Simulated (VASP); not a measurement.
# Valence-band order and direct gap of a strained c-plane layer of wurtzite GaN

## Problem

Light polarised across the c axis leaves a c-plane GaN emitter readily through its face. Light polarised along c travels mainly within the layer and is harder to extract. Which of the two the band edge emits depends on which valence state lies highest, and the strain imposed by a substrate can change that order.

A wurtzite GaN layer is strained equally in all directions of its plane by $\varepsilon_\parallel$, while its surface is free, so that the strain along c, $\varepsilon_\perp$, adjusts itself. Band energies at Γ have been computed with the hybrid functional HSE06, without spin-orbit coupling, on cells relaxed with LDA.

| quantity | symbol | value | unit | origin |
| --- | --- | --- | --- | --- |
| in-plane strain of the withheld row | $\varepsilon_\parallel^*$ | −2 | % | imposed in the run |
| direct gap, unstrained | $E_0$ | 3.415 | eV | computed [1] |

[1] Computed: VASP 6.6.1, plane waves and PAW, HSE06, no spin-orbit coupling, on cells and atoms relaxed with LDA.

In the next table $E_\Gamma$ is the height of the lowest conduction level above the valence top, and $v_2$, $v_3$ are the depths of the second and third valence levels below that top. "Place" tells whether the degenerate pair is the top or the lower level. The crystal-field splitting $\Delta_{cr}$ is the energy of the pair less that of the single level, and $g$ is the gap from the mean of the three valence levels to the conduction level.

Rows: conduction level at Γ above the valence top, depths of the lower valence levels, place of the in-plane pair, crystal-field splitting, g = E_Γ + (v₂ + v₃)/3 (computed: VASP 6.6.1, plane waves and PAW, HSE06, no spin-orbit coupling, on cells and atoms relaxed with LDA; strains and stresses from the relaxations):

| ε∥ (%) | ε⊥ (%) | σ (GPa, tension +) | E_Γ (eV) | v₂ (eV) | v₃ (eV) | place | Δ_cr (eV) | g (eV) |
| --- | --- | --- | --- | --- | --- | --- | --- | --- |
| −1.0 | 0.506 | −4.712 | 3.4646 | 0.0000 | 0.1451 | top | 0.1451 | 3.5130 |
| 0.0 | 0.010 | −0.013 | 3.4148 | 0.0000 | 0.0448 | top | 0.0448 | 3.4297 |
| 1.0 | −0.480 | 4.368 | 3.3076 | 0.0402 | 0.0402 | lower | −0.0402 | 3.3344 |

1. Derive how $\Delta_{cr}$, the direct gap and the in-plane stress depend on $\varepsilon_\parallel$ to first order.
2. From the three rows, estimate $\Delta_{cr}$ and the direct gap at $\varepsilon_\parallel=-2.0\,\%$.
3. Find how far the curvature of $\Delta_{cr}$ alters its estimate.
4. At what strain and stress does band-edge light change its polarisation?

## Three p states in a hexagonal field

The valence top at Γ is built from $p_x$, $p_y$ and $p_z$, with z along c. Equal strain in the plane keeps the hexagonal symmetry, so $p_x$ and $p_y$ stay degenerate and do not mix with $p_z$. To first order in strain, the effective Hamiltonian is

$$H=W_0+D_1\varepsilon_\perp+2D_2\varepsilon_\parallel+L_z^2\left(\Delta_0+D_3\varepsilon_\perp+2D_4\varepsilon_\parallel\right).$$

Here $L_z$ is in units of $\hbar$, $\Delta_0$ is the splitting at rest, and the $D_i$ are deformation potentials. The factors of 2 come from $\varepsilon_{xx}+\varepsilon_{yy}=2\varepsilon_\parallel$. Since $L_z^2$ is 1 for the pair and 0 for $p_z$, subtracting the two energies gives

$$\Delta_{cr}=\Delta_0+D_3\varepsilon_\perp+2D_4\varepsilon_\parallel .$$

The free surface carries no normal stress. Linear elasticity then gives

$$0=2C_{13}\varepsilon_\parallel+C_{33}\varepsilon_\perp,\qquad \varepsilon_\perp=-D\,\varepsilon_\parallel,\qquad D=\frac{2C_{13}}{C_{33}},$$

$$\sigma=(C_{11}+C_{12})\varepsilon_\parallel+C_{13}\varepsilon_\perp=\left(C_{11}+C_{12}-\frac{2C_{13}^2}{C_{33}}\right)\varepsilon_\parallel=M\varepsilon_\parallel .$$

Hence

$$\Delta_{cr}=\Delta_0+k_{cr}\varepsilon_\parallel,\qquad k_{cr}=2D_4-D\,D_3 .$$

This slope is per unit strain; dividing by 100 gives it per %, as used below. A single strain path yields only this combination, not $D_3$ and $D_4$ apart.

## From the valence mean to the gap

Let the pair have energy $W_p$ and the single level $W_z$. Their mean is $\bar W=(2W_p+W_z)/3$, so the levels measured from it are

$$E_{\perp c}=W_p-\bar W=\frac{\Delta_{cr}}{3},\qquad E_{\parallel c}=W_z-\bar W=-\frac{2\Delta_{cr}}{3}.$$

With the valence top as zero, the mean lies at $-(0+v_2+v_3)/3$. Therefore

$$g=E_\Gamma+\frac{v_2+v_3}{3}.$$

The conduction level and the valence mean each shift linearly with $\varepsilon_\parallel$ and $\varepsilon_\perp$, so $g=g_0+k_g\varepsilon_\parallel$. The direct gap is $g$ less the height of the top level:

$$E_g=g-\frac{\Delta_{cr}}{3}\quad(\Delta_{cr}>0),\qquad E_g=g+\frac{2\Delta_{cr}}{3}\quad(\Delta_{cr}<0).$$

The conduction state is s-like. Reflection $x\to-x$ leaves the integrand of $\langle s|\partial_x|p_x\rangle$ even but makes those of $\langle s|\partial_z|p_x\rangle$ and $\langle s|\partial_x|p_z\rangle$ odd, so the last two integrals vanish. The same holds for y. The pair thus emits light polarised across c, the single level light polarised along c, and the change occurs where $\Delta_{cr}=0$.

## Slopes from the strained cells

Differences between the rows at $+1\,\%$ and $-1\,\%$ remove the quadratic terms from the slopes:

$$k_{cr}=\frac{-0.0402-0.1451}{2}=-0.09265\ \text{eV per }\%,$$

$$k_g=\frac{3.3344-3.5130}{2}=-0.08930\ \text{eV per }\%.$$

For the modulus, a factor of 100 converts GPa per % to GPa:

$$M=100\times\frac{4.368-(-4.712)}{2}=454.0\ \text{GPa}.$$

The gap therefore falls by about 0.06 eV per % of added strain while the pair is on top, and by about 0.15 eV per % once the single level has taken its place.

## The layer at 2.0 % compression

The splitting and the two levels, measured from the valence mean, are

$$\Delta_{cr}^*=0.0448+(-0.09265)(-2.000)=0.2301\ \text{eV},$$

$$E_{\perp c}=\frac{0.2301}{3}=0.07670\ \text{eV},\qquad E_{\parallel c}=-\frac{2\times0.2301}{3}=-0.1534\ \text{eV}.$$

The pair is on top, and compression has strengthened the preference for light polarised across c. The gaps are

$$g^*=3.4297+(-0.08930)(-2.000)=3.6083\ \text{eV},$$

$$E_g^*=3.6083-0.07670=3.5316\ \text{eV}.$$

## Curvature of the splitting

Adding a term $q\varepsilon_\parallel^2$ and fitting the same three rows gives

$$q=\frac{-0.0402+0.1451-2\times0.0448}{2}=0.0077\ \text{eV per }\%^2,$$

$$\Delta_{cr}^{*(2)}=0.2301+0.0077\times(-2.000)^2=0.2609\ \text{eV}.$$

The curvature thus raises the estimate by about 0.03 eV.

## Where the polarisation turns

Setting the linear $\Delta_{cr}$ to zero gives

$$\varepsilon_c=-\frac{0.0448}{-0.09265}=0.484\,\%,$$

$$\sigma_c=454.0\times\frac{0.484}{100}=2.20\ \text{GPa}.$$

Both are positive: the layer must be stretched in its plane for band-edge light to turn from across c to along c.

| step | symbol | value | unit |
| --- | --- | --- | --- |
| slope of Δ_cr | $k_{cr}$ | −0.09265 | eV per % |
| slope of g | $k_g$ | −0.08930 | eV per % |
| biaxial modulus | $M$ | 454.0 | GPa |
| crystal-field splitting there | $\Delta_{cr}^*$ | 0.2301 | eV |
| level of the two p states in the plane, above the mean | $E_{\perp c}$ | 0.07670 | eV |
| level of the p state along c | $E_{\parallel c}$ | −0.1534 | eV |
| gap to the mean of the valence levels | $g^*$ | 3.6083 | eV |
| direct gap at Γ | $E_g^*$ | 3.5316 | eV |
| curvature of Δ_cr from the three rows | $q$ | 0.0077 | eV per %² |
| crystal-field splitting with the curvature | $\Delta_{cr}^{*(2)}$ | 0.2609 | eV |
| strain at which Δ_cr passes through zero | $\varepsilon_c$ | 0.484 | % |
| stress there | $\sigma_c$ | 2.20 | GPa |

## How far the straight lines hold

| quantity | by hand | reference | unit | hand value less reference |
| --- | --- | --- | --- | --- |
| crystal-field splitting | 0.2301 | 0.2586 (a) | eV | −0.0285 |
| direct gap at Γ | 3.5316 | 3.4960 (a) | eV | +0.036 |
| crystal-field splitting, with the curvature | 0.2609 | 0.2586 (a) | eV | +0.0023 |
| strain of the change of polarisation, against interpolation between the rows that bracket it | 0.484 | 0.509 (b) | % | −0.025 |
| unstrained gap, computed against measured (context) | 3.415 | 3.51 (c) | eV | −0.095 (−2.7 %) |

(a) Full calculation of the withheld row, as in [1].

(b) Full calculation: VASP 6.6.1, plane waves and PAW, HSE06, no spin-orbit coupling, on cells and atoms relaxed with LDA; Δ_cr is 0.0007 eV at 0.5 % and −0.0402 eV at 1.0 %.

(c) Measured: "On the origin of Blue Luminescence in Mg doped GaN" (2017, arXiv:1708.04036); 2 K; literature experimental value, sample not described; Literature value quoted for comparison without method or sample details; may be an optical or excitonic gap.

The reference at $-2.0\,\%$ is a separate HSE06 run of the same kind, left out of the fit. It tests the linear law, not HSE06 itself.

The linear splitting is 0.0285 eV too small. The curvature found from the other rows reduces the miss to 0.0023 eV with the opposite sign, which shows that second-order response is the main cause. The elastic response is not the source of this bend: $\varepsilon_\perp$ changes by nearly equal steps, about 0.50 and 0.49 %, on the two sides of rest. The bend lies in the response of the levels, perhaps partly through atomic displacements inside the cell.

The gap is 0.036 eV too large. That is only about 1 % of the gap, but the predicted rise from rest is 0.117 eV where the full calculation gives 0.081 eV. Two contributions explain the excess. The low splitting places the pair too near the mean, which adds about 0.010 eV. The quantity $g$ also bends: it falls by about 0.083 eV from $-1\,\%$ to rest and by about 0.095 eV from rest to $+1\,\%$. Half the difference between these steps is the quadratic term at 1 %; at $-2\,\%$ it is four times as large and accounts for about 0.024 eV more. For the gap at this compression, the quadratic terms should be kept.

The turning strain is 0.025 % below the interpolated value. Curvature accounts for about 0.02 % of this. With the same modulus, the higher reference strain would raise the turning stress by about 0.1 GPa.

For a real layer, the splitting at rest is the weaker input, because it is sensitive to c/a and to the internal parameter of the relaxed cell. An error of 0.01 eV moves the turning strain by about 0.1 % and the stress by about 0.5 GPa. Optical measurements on GaN are generally interpreted with a smaller splitting than the one computed here, so the turn may come at lower tension. Spin-orbit coupling, which these runs leave out, mixes the levels near the crossing and makes the change gradual.

The unstrained computed gap is 0.095 eV below the measured literature value at 2 K (arXiv:1708.04036), whose sample and method are not described and which may be an excitonic gap. LDA usually makes the cell too small, which raises the gap of GaN and probably hides part of the HSE06 deficit.

## The next calculation

The next step is to relax the strained cells with HSE06 and include spin-orbit coupling in the bands. The expected larger cell would lower the gap, and spin-orbit coupling would lower it slightly further by raising the valence top. Both changes would increase the disagreement with the measured gap. The sign of the change in $\Delta_{cr}$ cannot be fixed beforehand, since it depends on how c/a and the internal parameter move together; a smaller splitting at rest would lower the turning strain and stress.

Measured cost of this study's runs, whether or not they are used above (VASP, GaN, 4 atoms, cutoff 600 eV), on shared hosts:

| run | level | k-mesh | hardware | runs | wall time |
| --- | --- | --- | --- | --- | --- |
| cell relaxation | LDA | 11×11×6 | 16 MPI ranks of Intel Xeon 6975P-C (Granite Rapids) | 2 | 7 to 30 s each |
| relaxation of atoms | LDA | 11×11×6 | 4 MPI ranks of Intel Xeon 6975P-C (Granite Rapids) | 17 | 15 to 32 s each |
| SCF | LDA | 6×6×3 | 4 MPI ranks of Intel Xeon 6975P-C (Granite Rapids) | 7 | 3.6 to 4.8 s each |
| SCF and bands | HSE06 | 6×6×3 | 4 MPI ranks of Intel Xeon 6975P-C (Granite Rapids) | 7 | 8.7 to 13 min each |
